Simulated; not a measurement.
# Magnetic state of BaMoP2O8 from several starts, part 2 of 2

Wanted: the moments of BaMoP2O8 and the energy of each order that was tried.

Plane-wave spin-polarised DFT; first run at PBEsol with U = 2 eV on Mo d; each input names its own settings.

So far. Step 2 (Order 1, typed as ferro +): The run ends ferromagnetic, with moments up to 1.03 μB. Step 3 (Start 2: antiferro q=(1/2,1/2,0) +−): The run ends antiferromagnetic, with moments up to 1.03 μB.

**4. Start 3: antiferro q=(0,1/2,0) +−**

Level of this step: PBEsol with U = 2 eV on Mo d; plane-wave spin-polarised DFT, collinear, default PAW files, self-consistent single point.

The density is converged from the given moments; the state reached depends on that start.

To compare like with like, the orbital state of the lowest run so far is carried over.

The cell is doubled to 24 atoms to hold this order.

This run holds the same structure in another cell (a 9.760 → 4.880 Å, b 8.211 → 9.760 Å, α 94.8 → 94.0°, γ 32.7 → 65.4°).

Input file input.yaml:

```yaml
crystal:
  lattice:
    - [4.1055, -2.63785, 0.0]
    - [8.211, 5.2757, 0.0]
    - [-0.6510353722, 0.0, 7.7888387417]
  atoms:
    - { symbol: Ba, position: [0.0, 0.0, 0.0] }
    - { symbol: Ba, position: [0.0, 0.5, 0.0] }
    - { symbol: Mo, position: [0.0, 0.0, 0.5], spin: 2.0 }
    - { symbol: Mo, position: [0.0, 0.5, 0.5], spin: -2.0 }
    - { symbol: P, position: [0.6294, 0.3147, 0.2899] }
    - { symbol: P, position: [0.6294, 0.8147, 0.2899] }
    - { symbol: P, position: [0.3706, 0.1853, 0.7101] }
    - { symbol: P, position: [0.3706, 0.6853, 0.7101] }
    - { symbol: O, position: [0.7632, 0.1426, 0.3123] }
    - { symbol: O, position: [0.7632, 0.6426, 0.3123] }
    - { symbol: O, position: [0.7148, 0.1184, 0.6877] }
    - { symbol: O, position: [0.7148, 0.6184, 0.6877] }
    - { symbol: O, position: [0.2368, 0.3574, 0.6877] }
    - { symbol: O, position: [0.2368, 0.8574, 0.6877] }
    - { symbol: O, position: [0.2852, 0.3816, 0.3123] }
    - { symbol: O, position: [0.2852, 0.8816, 0.3123] }
    - { symbol: O, position: [0.7652, 0.3826, 0.4392] }
    - { symbol: O, position: [0.7652, 0.8826, 0.4392] }
    - { symbol: O, position: [0.2348, 0.1174, 0.5608] }
    - { symbol: O, position: [0.2348, 0.6174, 0.5608] }
    - { symbol: O, position: [0.6862, 0.3431, 0.1122] }
    - { symbol: O, position: [0.6862, 0.8431, 0.1122] }
    - { symbol: O, position: [0.3138, 0.1569, 0.8878] }
    - { symbol: O, position: [0.3138, 0.6569, 0.8878] }
magnetization:
  spin_polarized: true
kpoints:
  mp_grid: { grid: [6, 3, 4] }
hamiltonian:
  xc: pbesol
  hubbard:
    occupation_matrices:
      a1_more:
        matrix:
          - [0.8541, -0.1251, 0.0, 0.2201, 0.0]
          - [-0.1251, 0.8463, 0.0, 0.215, 0.0]
          - [0.0, 0.0, 0.3281, 0.0, 0.0168]
          - [0.2201, 0.215, 0.0, 0.6044, 0.0]
          - [0.0, 0.0, 0.0168, 0.0, 0.2986]
      a1_less:
        matrix:
          - [0.1701, 0.0312, 0.0, -0.0442, 0.0]
          - [0.0312, 0.2205, 0.0, -0.0567, 0.0]
          - [0.0, 0.0, 0.2982, 0.0, 0.0238]
          - [-0.0442, -0.0567, 0.0, 0.2712, 0.0]
          - [0.0, 0.0, 0.0238, 0.0, 0.2326]
    sites:
      - { site: 2, l: d, u_eff: 2.0, starting_ns: [{ spin: up, occupation_matrix: a1_more }, { spin: down, occupation_matrix: a1_less }] }
      - { site: 3, l: d, u_eff: 2.0, starting_ns: [{ spin: up, occupation_matrix: a1_less }, { spin: down, occupation_matrix: a1_more }] }
    projectors: ortho-atomic
scf:
  occupations: { method: fermi_dirac, width: 0.02 }
  lower_state_search: "off"
checkpoint:
  write: ground.run
  compress: false
  write_wavefunctions: false
  write_every: 100000
```

Launch:

```
$ dft run input.yaml --threads 8 --pin off --max-ram 16384MiB --backend cpu --events-out ev --progress --plain --runs-dir out
```

Numbers of over 12 decimals in the logs are rounded to 6 here.

What it wrote:

```text
[...]
Crystal: 24 atoms, lattice volume = 337.403 Å³
Basis set: ecut = 420 eV, 6561 PW (Γ)
Bands: 108, of which v1, the nominal top of the filled ones, is band 82 counted from 1 (81 counted from 0)
Symmetry: 2 space group operations
[...]
k-points: 38 of 72
[...]
Starting moments: Σ|m| = 4 μB on 2 of 24 sites
[...]
Free energy (F): -33467.668656 eV
[...]
Internal energy: -33467.668656 eV  (E = F + TS)
E sigma→0 (E₀):  -33467.668656 eV
Fermi energy:    7.470847 eV
[...]
--- Specified on-site occupations, and those of the state reported ---
  electrons in the specified blocks: 8.2482 specified, 8.2547 found
[...]
Occupation matrices written to <dir>
[key lines of the parts left out:]
SCF converged after 22 iterations
Magnetization: 0.0000 μB (82.0000 up, 82.0000 down)
```

Elapsed: 71 s, on 8 threads of Arm Neoverse N1, shared host; peak memory 3.4 GiB; 9.1 min of CPU time.

Site moment by atom:

```csv
atom,site moment (μB)
Ba1,0.00
Ba2,0.00
Mo3,1.03
Mo4,-1.03
P5,0.00
P6,0.00
P7,0.00
P8,0.00
O9,0.02
O10,-0.02
O11,0.02
O12,-0.02
O13,-0.02
O14,0.02
O15,-0.02
O16,0.02
O17,0.00
O18,0.00
O19,0.00
O20,0.00
O21,0.00
O22,0.00
O23,0.00
O24,0.00
```

The run ends antiferromagnetic, with moments up to 1.03 μB, 1.24 meV an atom below the first run in free energy.

**5. Start 4: antiferro q=(1/2,1/2,0) +−**

A self-consistent run from these starting moments shows which magnetic state they lead to.

The same order again, its shells started from the orbital state of the lowest run.

Input file input.yaml:

```yaml
crystal:
  lattice:
    - [8.211, -5.2757, 0.0]
    - [8.211, 0.0, 0.0]
    - [-0.6510353722, 0.0, 7.7888387417]
  atoms:
    - { symbol: Ba, position: [0.0, 0.0, 0.0] }
    - { symbol: Ba, position: [0.5, 0.0, 0.0] }
    - { symbol: Mo, position: [0.0, 0.0, 0.5], spin: 2.0 }
    - { symbol: Mo, position: [0.5, 0.0, 0.5], spin: -2.0 }
    - { symbol: P, position: [0.0, 0.6294, 0.2899] }
    - { symbol: P, position: [0.5, 0.6294, 0.2899] }
    - { symbol: P, position: [0.0, 0.3706, 0.7101] }
    - { symbol: P, position: [0.5, 0.3706, 0.7101] }
    - { symbol: O, position: [0.239, 0.2852, 0.3123] }
    - { symbol: O, position: [0.739, 0.2852, 0.3123] }
    - { symbol: O, position: [0.239, 0.2368, 0.6877] }
    - { symbol: O, position: [0.739, 0.2368, 0.6877] }
    - { symbol: O, position: [0.761, 0.7148, 0.6877] }
    - { symbol: O, position: [0.261, 0.7148, 0.6877] }
    - { symbol: O, position: [0.761, 0.7632, 0.3123] }
    - { symbol: O, position: [0.261, 0.7632, 0.3123] }
    - { symbol: O, position: [0.0, 0.7652, 0.4392] }
    - { symbol: O, position: [0.5, 0.7652, 0.4392] }
    - { symbol: O, position: [0.0, 0.2348, 0.5608] }
    - { symbol: O, position: [0.5, 0.2348, 0.5608] }
    - { symbol: O, position: [0.0, 0.6862, 0.1122] }
    - { symbol: O, position: [0.5, 0.6862, 0.1122] }
    - { symbol: O, position: [0.0, 0.3138, 0.8878] }
    - { symbol: O, position: [0.5, 0.3138, 0.8878] }
magnetization:
  spin_polarized: true
kpoints:
  mp_grid: { grid: [3, 6, 4] }
hamiltonian:
  xc: pbesol
  hubbard:
    occupation_matrices:
      a1_more:
        matrix:
          - [0.853, -0.1246, 0.0006, 0.219, 0.0012]
          - [-0.1246, 0.8446, 0.0078, 0.2124, -0.0372]
          - [0.0006, 0.0078, 0.3279, 0.0045, 0.0164]
          - [0.219, 0.2124, 0.0045, 0.6007, -0.0212]
          - [0.0012, -0.0372, 0.0164, -0.0212, 0.3031]
      a1_less:
        matrix:
          - [0.1747, 0.0338, 0.0003, -0.0411, 0.0006]
          - [0.0338, 0.2219, -0.0005, -0.0554, 0.0015]
          - [0.0003, -0.0005, 0.2977, -0.0006, 0.0236]
          - [-0.0411, -0.0554, -0.0006, 0.2721, 0.0007]
          - [0.0006, 0.0015, 0.0236, 0.0007, 0.2317]
    sites:
      - { site: 2, l: d, u_eff: 2.0, starting_ns: [{ spin: up, occupation_matrix: a1_more }, { spin: down, occupation_matrix: a1_less }] }
      - { site: 3, l: d, u_eff: 2.0, starting_ns: [{ spin: up, occupation_matrix: a1_less }, { spin: down, occupation_matrix: a1_more }] }
    projectors: ortho-atomic
scf:
  occupations: { method: fermi_dirac, width: 0.02 }
  lower_state_search: "off"
checkpoint:
  write: ground.run
  compress: false
  write_wavefunctions: false
  write_every: 100000
```

What it wrote:

```text
Warning: crystal.symmetry: narrowed to the stabiliser of the occupation matrices — unitary ops 4 → 2, anti-unitary 4 → 2; lowered by the specified shells (site 2, l: d), (site 3, l: d); largest admitted image defect 4.4e-16, smallest excluded 7.4e-2 — at a splitting's scale: the group the occupation matrices' own texture admits
[...]
Crystal: 24 atoms, lattice volume = 337.403 Å³
[...]
Free energy (F): -33467.639178 eV
[...]
Internal energy: -33467.639178 eV  (E = F + TS)
E sigma→0 (E₀):  -33467.639178 eV
Entropy (-TS):   -0.000000 eV (-0.000 meV/atom)
Fermi energy:    7.579769 eV
[...]
--- Specified on-site occupations, and those of the state reported ---
  electrons in the specified blocks: 8.2548 specified, 8.2484 found
[...]
Occupation matrices written to <dir>
[key lines of the parts left out:]
SCF converged after 22 iterations
Magnetization: 0.0000 μB (82.0000 up, 82.0000 down)
```

Run time: 68 s. Hardware: 8 threads; peak memory 3.5 GiB.

The run ends antiferromagnetic, with moments up to 1.03 μB.

It ends on the same state as the earlier run of this order.

**6. Start 5: ferro +**

The same order again, its shells started from the orbital state of the lowest run.

Input file input.yaml:

```yaml
crystal:
  lattice:
    - [4.1055, -2.63785, 0.0]
    - [4.1055, 2.63785, 0.0]
    - [-0.6510353722, 0.0, 7.7888387417]
  atoms:
    - { symbol: Ba, position: [0.0, 0.0, 0.0] }
    - { symbol: Mo, position: [0.0, 0.0, 0.5], spin: 2.0 }
    - { symbol: P, position: [0.6294, 0.6294, 0.2899] }
    - { symbol: P, position: [0.3706, 0.3706, 0.7101] }
    - { symbol: O, position: [0.7632, 0.2852, 0.3123] }
    - { symbol: O, position: [0.7148, 0.2368, 0.6877] }
    - { symbol: O, position: [0.2368, 0.7148, 0.6877] }
    - { symbol: O, position: [0.2852, 0.7632, 0.3123] }
    - { symbol: O, position: [0.7652, 0.7652, 0.4392] }
    - { symbol: O, position: [0.2348, 0.2348, 0.5608] }
    - { symbol: O, position: [0.6862, 0.6862, 0.1122] }
    - { symbol: O, position: [0.3138, 0.3138, 0.8878] }
magnetization:
  spin_polarized: true
kpoints:
  mp_grid: { grid: [6, 6, 4] }
hamiltonian:
  xc: pbesol
  hubbard:
    occupation_matrices:
      a1_more:
        matrix:
          - [0.853, -0.1246, 0.0006, 0.219, 0.0012]
          - [-0.1246, 0.8446, 0.0078, 0.2124, -0.0372]
          - [0.0006, 0.0078, 0.3279, 0.0045, 0.0164]
          - [0.219, 0.2124, 0.0045, 0.6007, -0.0212]
          - [0.0012, -0.0372, 0.0164, -0.0212, 0.3031]
      a1_less:
        matrix:
          - [0.1747, 0.0338, 0.0003, -0.0411, 0.0006]
          - [0.0338, 0.2219, -0.0005, -0.0554, 0.0015]
          - [0.0003, -0.0005, 0.2977, -0.0006, 0.0236]
          - [-0.0411, -0.0554, -0.0006, 0.2721, 0.0007]
          - [0.0006, 0.0015, 0.0236, 0.0007, 0.2317]
    sites:
      - { site: 1, l: d, u_eff: 2.0, starting_ns: [{ spin: up, occupation_matrix: a1_more }, { spin: down, occupation_matrix: a1_less }] }
    projectors: ortho-atomic
scf:
  occupations: { method: fermi_dirac, width: 0.02 }
  lower_state_search: "off"
checkpoint:
  write: ground.run
  compress: false
  write_wavefunctions: false
  write_every: 100000
```

What it wrote:

```text
[...]
Crystal: 12 atoms, lattice volume = 168.701 Å³
Basis set: ecut = 420 eV, 3277 PW (Γ)
Bands: 54, of which v1, the nominal top of the filled ones, is band 41 counted from 1 (40 counted from 0)
Symmetry: 2 space group operations
k-points: 76 of 144
[...]
Starting moments: Σ|m| = 2 μB on 1 of 12 sites
[...]
Free energy (F): -16733.819508 eV
[...]
Internal energy: -16733.819507 eV  (E = F + TS)
E sigma→0 (E₀):  -16733.819508 eV
Entropy (-TS):   -0.000000 eV (-0.000 meV/atom)
Fermi energy:    7.524520 eV
[...]
--- Specified on-site occupations, and those of the state reported ---
  electrons in the specified blocks: 4.1274 specified, 4.1243 found
[...]
Occupation matrices written to <dir>
[key lines of the parts left out:]
SCF converged after 22 iterations
Magnetization: 2.0000 μB (42.0000 up, 40.0000 down)
```

Wall time 51 s (8 threads); peak memory 1.6 GiB.

The run ends ferromagnetic, with moments up to 1.03 μB.

It ends on the same state as the earlier run of this order.

**7. Energies of the orders**

Lowest of the starts tried; no proof of the ground state. Ranking, by row:

```csv
typed order,final state,order kept,energy over the lowest (meV an atom),energy (meV a magnetic atom),largest moment (μB),net moment (μB a cell),atoms
"antiferro q=(0,1/2,0) +-",antiferromagnetic,yes,0,0,1.026,0,24
"antiferro q=(1/2,1/2,0) +-",antiferromagnetic,yes,1.228,14.74,1.029,0,24
ferro +,ferromagnetic,yes,1.235,14.82,1.034,2,12
```

**8. Against a Heisenberg model**

Couplings from a run on the lowest state (constrained moments), the nearest shells, then any above a tenth of the largest J:

```
 pair  distance (Å)  mean J (meV)  range within the shell (meV)
Mo–Mo          4.88      -0.00523                          0.33
Mo–Mo          5.28         -3.38                             0
Mo–Mo          7.82       -0.0528                             0
Mo–Mo          8.21      -0.00938                             0
Mo–Mo          8.92      -0.00120                        0.0060
Mo–Mo          9.43      -0.00149                             0
Mo–Mo          9.50        1.0e-5                             0
Mo–Mo          9.76       0.00592                             0
```

With E = −Σ J e·e over ordered pairs, summed pair by pair out to 11.63 Å, the orders cost (meV a magnetic atom):

| typed order | self-consistent | from the couplings |
| --- | --- | --- |
| antiferro q=(0,1/2,0) +- | 0.0 | 0.0 |
| antiferro q=(1/2,1/2,0) +- | 14.7 | 14.2 |
| ferro + | 14.8 | 14.3 |

**9. Results**

```json
{
  "lowest state found": "antiferromagnetic (typed antiferro q=(0,1/2,0) +−)",
  "largest site moment in that state": "1.03 μB",
  "net moment a cell in that state": "0 μB",
  "next state": "antiferromagnetic, 14.7 meV a magnetic atom higher"
}
```

In words: Of the runs that finished, the antiferromagnetic state from the start «antiferro q=(0,1/2,0) +−» lies lowest, with moments up to 1.03 μB, 15 meV a magnetic atom below the next, another antiferromagnetic state. The moments on Mo change by no more than 1 % between the orders, so they keep their size. A coupling run on the lowest state with moments reads a negative rotation (-0.38 meV a cell at q = (0.00, 0.00, -0.50) of its cell, a point of a coarse mesh), so another order, collinear or not, may lie lower; for orders in the ranking the self-consistent energies outweigh this reading. The couplings rank the orders as the self-consistent runs do; the largest miss is 0.570 meV, on an order at 14.8 meV.

**Limits.** Only 3 distinct end states were reached, which is no proof of the ground state: further patterns and wavevectors are not in the ranking. The cell is a database entry; whether it is the phase that this substance takes at low temperature was not checked, so the results belong to this structure alone. The self-consistent state leaves out spin–orbit coupling, though moments sit on 4d or 5d atoms. The program's own search for lower states was off in the run that this rests on.

[Logs and program files are shortened in this print: banners, set-up blocks, solver, clock and traceback lines can be left out without a mark of their own.]

[Logs are printed without paths, hosts, clocks, repeated set-up lines and the standing remarks that a program may print on its own settings, such as how far it seeks lower states.]

[Hosts, paths, dates, database ids (printed as entryN), source tags and the programs' standing remarks are cut or masked in the printed files.]

[Where a cell is said to come from a database of computed structures, the database is the Materials Project.]
